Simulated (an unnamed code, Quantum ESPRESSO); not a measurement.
# CsH (Pm-3m): potentials for phonons

Wanted: the same phonon run on CsH (Pm-3m) at several levels.

Method: DFT LDA, scalar-relativistic, plane waves, PseudoDojo norm-conserving pseudopotentials, in Quantum ESPRESSO 7.5.

## Step 1: The structure

Symmetry: Pm-3m, No. 221, cubic system. Conventional cell: a = 3.818 Å, b = 3.818 Å, c = 3.818 Å, α = 90.00°, β = 90.00°, γ = 90.00°. Nearest to Cs lie 8 H at 3.31 Å. H has 8 Cs at 3.31 Å nearest. Farther neighbours are not listed.

Coordinates:

```cif
data_structure
_symmetry_space_group_name_H-M 'Pm-3m'
_symmetry_Int_Tables_number 221
_cell_length_a 3.8184
_cell_length_b 3.8184
_cell_length_c 3.8184
_cell_angle_alpha 90.000
_cell_angle_beta 90.000
_cell_angle_gamma 90.000
_cell_volume 55.67
loop_
_atom_site_label
_atom_site_type_symbol
_atom_site_symmetry_multiplicity
_atom_site_Wyckoff_symbol
_atom_site_fract_x
_atom_site_fract_y
_atom_site_fract_z
_atom_site_occupancy
Cs1 Cs 1 a 0.00000 0.00000 0.00000 1
H1 H 1 b 0.50000 0.50000 0.50000 1
```

## Step 2: A first look

A cheap run with smearing and empty bands tells whether the crystal has a gap, which decides between fixed occupations and smearing later on.

The input, probe.in:

```
 &control
    calculation='scf',
    prefix='x',
    outdir='./tmp',
    pseudo_dir='./pseudo',
    tprnfor=.true.,
    tstress=.true.,
    verbosity='high',
 /
 &system
    ibrav=0,
    nat=2,
    ntyp=2,
    ecutwfc=74.0,
    occupations='smearing',
    smearing='gaussian',
    degauss=0.01,
 /
 &electrons
    conv_thr=1.0d-07,
    mixing_beta=0.7,
    electron_maxstep=100,
 /
ATOMIC_SPECIES
 Cs    132.9055  Cs.upf
 H       1.0080  H.upf
CELL_PARAMETERS angstrom
     3.818408540    0.000000000    0.000000000
     0.000000000    3.818408540    0.000000000
     0.000000000    0.000000000    3.818408540
ATOMIC_POSITIONS crystal
 Cs     0.000000000   0.000000000   0.000000000
 H      0.500000000   0.500000000   0.500000000
K_POINTS automatic
 6 6 6 0 0 0
```

Command:

```sh
$ OMP_NUM_THREADS=1 mpirun -n 4 pw.x -nk 4 -in probe.in > probe.out
```

The program printed:

```text
[banners, grids, parts of the stress and lines that vanish by symmetry left out]
Program PWSCF v.7.5
     Message from routine setup:
     using ibrav=0 with symmetry is DISCOURAGED, use correct ibrav instead
[...]
kinetic-energy cutoff     =      74.0000  Ry
     charge density cutoff     =     296.0000  Ry
     scf convergence threshold =      1.0E-07
[...]
Exchange-correlation= SLA  PW   NOGX NOGC
                           (   1   4   0   0   0   0   0)
[...]
48 Sym. Ops., with inversion, found
[...]
(     0          1          0      )
                  (     0          0          1      )
[...]
(  0.0000000  1.0000000  0.0000000 )
                  (  0.0000000  0.0000000  1.0000000 )
[...]
(     0         -1          0      )
                  (     0          0          1      )
[...]
(  0.0000000 -1.0000000  0.0000000 )
[...]
(     0          0          1      )
                  (     1          0          0      )
[...]
( -1.0000000  0.0000000  0.0000000 )
                  (  0.0000000  1.0000000  0.0000000 )
[...]
number of k points=    20  Gaussian smearing, width (Ry)=  0.0100
[...]
End of self-consistent calculation
[...]
the Fermi energy is     5.2995 ev
!    total energy              =     -48.05510834 Ry
[...]
convergence has been achieved in   6 iterations
[...]
atom    1 type  1   force =     0.00000000    0.00000000    0.00000000
     atom    2 type  2   force =     0.00000000    0.00000000    0.00000000
[...]
Total force =     0.000000     Total SCF correction =     0.000000
[...]
total   stress  (Ry/bohr**3)                   (kbar)     P=      -19.53
[...]
XML data file, charge density, pseudopotentials, collected wavefunctions

   JOB DONE.
```

The job ended after 17 s (4 MPI ranks of Arm Neoverse N1, shared host).

Numbers from this step:

```
volume per atom   : 27.84 Å³
pressure          : -1.953 GPa
gap on the k-mesh : 2.298 eV
```

A gap of 2.3 eV opens on this mesh, so the crystal is taken as an insulator; the start stands at -2.0 GPa.

## Step 3: Relaxing the cell and atoms

Frequencies change by per cents with a per cent of volume, so the structure is first brought to rest at this level of theory.

The input, relax.in:

```
 &control
    calculation='vc-relax',
    prefix='x',
    outdir='./tmp',
    pseudo_dir='./pseudo',
    tprnfor=.true.,
    tstress=.true.,
    forc_conv_thr=2.0d-05,
    etot_conv_thr=1.0d-07,
    nstep=40,
 /
 &system
    ibrav=0,
    nat=2,
    ntyp=2,
    ecutwfc=74.0,
    occupations='fixed',
    nbnd=7,
 /
 &electrons
    conv_thr=1.0d-11,
    mixing_beta=0.7,
    electron_maxstep=100,
 /
 &ions
 /
 &cell
    press_conv_thr=0.1,
 /
ATOMIC_SPECIES
 Cs    132.9055  Cs.upf
 H       1.0080  H.upf
CELL_PARAMETERS angstrom
     3.818408540    0.000000000    0.000000000
     0.000000000    3.818408540    0.000000000
     0.000000000    0.000000000    3.818408540
ATOMIC_POSITIONS crystal
 Cs     0.000000000   0.000000000   0.000000000
 H      0.500000000   0.500000000   0.500000000
K_POINTS automatic
 6 6 6 0 0 0
```

Command:

```sh
$ OMP_NUM_THREADS=1 mpirun -n 4 pw.x -nk 4 -in relax.in > relax.out
```

The program printed:

```text
[banners, grids, parts of the stress and lines that vanish by symmetry left out]
[banner, memory and clock lines left out]
Program PWSCF v.7.5

[...]
kinetic-energy cutoff     =      74.0000  Ry
     charge density cutoff     =     296.0000  Ry
     scf convergence threshold =      1.0E-11
[...]
energy convergence thresh.=      1.0E-07
     force convergence thresh. =      2.0E-05
     press convergence thresh. =      1.0E-01
     Exchange-correlation= SLA  PW   NOGX NOGC
                           (   1   4   0   0   0   0   0)
[...]
48 Sym. Ops., with inversion, found
[...]
number of k points=    20
[...]
End of self-consistent calculation
[...]
highest occupied, lowest unoccupied level (ev):     4.2486    6.5462
!    total energy              =     -48.05510835 Ry
[...]
convergence has been achieved in  11 iterations
[...]
atom    1 type  1   force =     0.00000000    0.00000000    0.00000000
     atom    2 type  2   force =     0.00000000    0.00000000    0.00000000
     Total force =     0.000000     Total SCF correction =     0.000000
[...]
total   stress  (Ry/bohr**3)                   (kbar)     P=      -19.61
[...]
number of bfgs steps    =   0
[...]
CELL_PARAMETERS (angstrom)
[...]
ATOMIC_POSITIONS (crystal)
Cs               0.0000000000        0.0000000000        0.0000000000
H                0.5000000000        0.5000000000        0.5000000000
[...]
New effective cutoffs (rho, wfc):  297.69   74.49
[...]
End of self-consistent calculation
[...]
highest occupied, lowest unoccupied level (ev):     4.3215    6.6421
!    total energy              =     -48.05559584 Ry
[...]
convergence has been achieved in   5 iterations
[...]
atom    1 type  1   force =     0.00000000    0.00000000    0.00000000
     atom    2 type  2   force =     0.00000000    0.00000000    0.00000000
     Total force =     0.000000     Total SCF correction =     0.000000
[...]
total   stress  (Ry/bohr**3)                   (kbar)     P=      -18.70
[...]
number of bfgs steps    =   1
[...]
WARNING: bfgs curvature condition failed, Theta= 0.845
[...]
CELL_PARAMETERS (angstrom)
[...]
ATOMIC_POSITIONS (crystal)
Cs               0.0000000000        0.0000000000        0.0000000000
H                0.5000000000        0.5000000000        0.5000000000
[...]
New effective cutoffs (rho, wfc):  300.70   75.24
[...]
End of self-consistent calculation
[...]
highest occupied, lowest unoccupied level (ev):     4.4325    6.7887
!    total energy              =     -48.05627613 Ry
[...]
convergence has been achieved in   6 iterations
[...]
atom    1 type  1   force =     0.00000000    0.00000000    0.00000000
     atom    2 type  2   force =     0.00000000    0.00000000    0.00000000
     Total force =     0.000000     Total SCF correction =     0.000000
[...]
total   stress  (Ry/bohr**3)                   (kbar)     P=      -17.22
[...]
number of bfgs steps    =   2
[...]
CELL_PARAMETERS (angstrom)
[...]
ATOMIC_POSITIONS (crystal)
[...]
New effective cutoffs (rho, wfc):  305.30   76.39
[...]
End of self-consistent calculation
[...]
atom    1 type  1   force =     0.00000000    0.00000000    0.00000000
     atom    2 type  2   force =     0.00000000    0.00000000    0.00000000
     Total force =     0.000000     Total SCF correction =     0.000000
[...]
total   stress  (Ry/bohr**3)                   (kbar)     P=       -2.13
[...]
number of bfgs steps    =   5
[...]
New effective cutoffs (rho, wfc):  326.35   81.66
[...]
highest occupied, lowest unoccupied level (ev):     5.3932    7.8128
!    total energy              =     -48.05902524 Ry
[...]
convergence has been achieved in   6 iterations
[...]
atom    1 type  1   force =     0.00000000    0.00000000    0.00000000
     atom    2 type  2   force =     0.00000000    0.00000000    0.00000000
     Total force =     0.000000     Total SCF correction =     0.000000
[...]
total   stress  (Ry/bohr**3)                   (kbar)     P=        0.28
[...]
number of bfgs steps    =   6
[...]
New effective cutoffs (rho, wfc):  326.02   81.57
[...]
highest occupied, lowest unoccupied level (ev):     5.3807    7.8010
!    total energy              =     -48.05902570 Ry
[...]
convergence has been achieved in   5 iterations
[...]
atom    1 type  1   force =     0.00000000    0.00000000    0.00000000
     atom    2 type  2   force =     0.00000000    0.00000000    0.00000000
     Total force =     0.000000     Total SCF correction =     0.000000
[...]
total   stress  (Ry/bohr**3)                   (kbar)     P=       -0.01
[...]
number of bfgs steps    =   7
[...]
small trust_radius: resetting bfgs history
[...]
CELL_PARAMETERS (angstrom)
[...]
ATOMIC_POSITIONS (crystal)
[...]
New effective cutoffs (rho, wfc):  326.02   81.58
[...]
End of self-consistent calculation
[...]
highest occupied, lowest unoccupied level (ev):     5.3807    7.8010
!    total energy              =     -48.05902570 Ry
[...]
convergence has been achieved in   1 iterations
[...]
atom    1 type  1   force =     0.00000000    0.00000000    0.00000000
     atom    2 type  2   force =     0.00000000    0.00000000    0.00000000
     Total force =     0.000000     Total SCF correction =     0.000000
[...]
total   stress  (Ry/bohr**3)                   (kbar)     P=       -0.01
[...]
bfgs converged in   9 scf cycles and   8 bfgs steps
[...]
End of BFGS Geometry Optimization
     Final enthalpy           =     -48.0590257004 Ry
     File ./tmp/x.bfgs deleted, as requested
[...]
CELL_PARAMETERS (angstrom)
[...]
ATOMIC_POSITIONS (crystal)
Cs               0.0000000000        0.0000000000        0.0000000000
H                0.5000000000        0.5000000000        0.5000000000
[...]
Final scf calculation at the relaxed structure.
[...]
kinetic-energy cutoff     =      74.0000  Ry
     charge density cutoff     =     296.0000  Ry
     scf convergence threshold =      1.0E-13
[...]
press convergence thresh. =      1.0E-01
     Exchange-correlation= SLA  PW   NOGX NOGC
                           (   1   4   0   0   0   0   0)
[...]
48 Sym. Ops., with inversion, found
[...]
number of k points=    20
[...]
c_bands:  1 eigenvalues not converged
     c_bands:  1 eigenvalues not converged
     c_bands:  1 eigenvalues not converged
     c_bands:  1 eigenvalues not converged
[...]
End of self-consistent calculation
[...]
highest occupied, lowest unoccupied level (ev):     5.3807    7.8010
!    total energy              =     -48.05901598 Ry
[...]
convergence has been achieved in  12 iterations
[...]
atom    1 type  1   force =     0.00000000    0.00000000    0.00000000
     atom    2 type  2   force =     0.00000000    0.00000000    0.00000000
     Total force =     0.000000     Total SCF correction =     0.000000
[...]
total   stress  (Ry/bohr**3)                   (kbar)     P=       -0.06
[...]
XML data file, charge density, pseudopotentials, collected wavefunctions
```

Elapsed: 74 s, on 4 MPI ranks.

Relaxation path:

```tsv
step	energy less that of the first step (eV)	largest force (eV/Å)	pressure (GPa)	volume (Å³)
1	0.0000	0.0000	-1.96	55.67
2	-0.0066	0.0000	-1.87	55.12
3	-0.0159	0.0000	-1.72	54.29
4	-0.0281	0.0000	-1.48	53.07
5	-0.0423	0.0000	-1.04	51.27
6	-0.0529	0.0000	-0.21	48.65
7	-0.0533	0.0000	0.03	48.02
8	-0.0533	0.0000	0.00	48.09
9	-0.0533	0.0000	0.00	48.09
10	-0.0532	0.0000	-0.01	48.09
```

```tsv
conventional cell, symmetrised	before	after	change
a (Å)	3.818	3.637	-4.8 %
b (Å)	3.818	3.637	-4.8 %
c (Å)	3.818	3.637	-4.8 %
volume (Å³/atom)	27.84	24.05	-13.6 %
```

The relaxed structure:

```
CELL_PARAMETERS angstrom
3.63655 0.00000 0.00000
0.00000 3.63655 0.00000
0.00000 0.00000 3.63655
ATOMIC_POSITIONS crystal
Cs 0.00000 0.00000 0.00000
H 0.50000 0.50000 0.50000
```

The last row of the table of steps is pw.x's closing run on a basis chosen anew for the final cell, so its energy can jump.

Read from the output:

* volume per atom: 24.05 Å³
* pressure: -0.006000 GPa
* gap on the k-mesh: 2.420 eV

The volume changes by -13.6 % from the cell with which this run began.

## Step 4: Ground state

The response is built on this ground state, so it is converged far tighter than an energy would need. With a gap, occupations are fixed, which also allows the response to an electric field.

The input, scf.in:

```
 &control
    calculation='scf',
    prefix='x',
    outdir='./tmp',
    pseudo_dir='./pseudo',
    tprnfor=.true.,
    tstress=.true.,
 /
 &system
    ibrav=0,
    nat=2,
    ntyp=2,
    ecutwfc=74.0,
    occupations='fixed',
    nbnd=7,
 /
 &electrons
    conv_thr=1.0d-12,
    mixing_beta=0.7,
    electron_maxstep=100,
 /
ATOMIC_SPECIES
 Cs    132.9055  Cs.upf
 H       1.0080  H.upf
CELL_PARAMETERS angstrom
     3.636554819    0.000000000    0.000000000
     0.000000000    3.636554819    0.000000000
     0.000000000    0.000000000    3.636554819
ATOMIC_POSITIONS crystal
 Cs     0.000000000   0.000000000   0.000000000
 H      0.500000000   0.500000000   0.500000000
K_POINTS automatic
 6 6 6 0 0 0
```

Command:

```sh
$ OMP_NUM_THREADS=1 mpirun -n 4 pw.x -nk 4 -in scf.in > scf.out
```

The program printed:

```text
[banners, grids, parts of the stress and lines that vanish by symmetry left out]
[banner, memory and clock lines left out]
Program PWSCF v.7.5

[...]
kinetic-energy cutoff     =      74.0000  Ry
     charge density cutoff     =     296.0000  Ry
     scf convergence threshold =      1.0E-12
[...]
Exchange-correlation= SLA  PW   NOGX NOGC
                           (   1   4   0   0   0   0   0)
[...]
48 Sym. Ops., with inversion, found
[...]
number of k points=    20
[...]
End of self-consistent calculation
[...]
highest occupied, lowest unoccupied level (ev):     5.3807    7.8010
!    total energy              =     -48.05901598 Ry
[...]
convergence has been achieved in  10 iterations
[...]
atom    1 type  1   force =     0.00000000    0.00000000    0.00000000
     atom    2 type  2   force =     0.00000000    0.00000000    0.00000000
     Total force =     0.000000     Total SCF correction =     0.000000
[...]
total   stress  (Ry/bohr**3)                   (kbar)     P=       -0.06
[...]
XML data file, charge density, pseudopotentials, collected wavefunctions
```

The job ended after 17 s (4 MPI ranks; 32 s of CPU time).

The cell stands at -0.0060 GPa, close enough for phonons.

(Part 1 of 3 ends here.)

[Host names and launcher messages were left out of these logs when they were recorded.]

[Logs are printed without paths, hosts, clocks, repeated set-up lines and the standing remarks that a program may print on its own settings, such as how far it seeks lower states.]

[Hosts, paths, dates, database ids (printed as entryN), source tags and the programs' standing remarks are cut or masked in the printed files.]
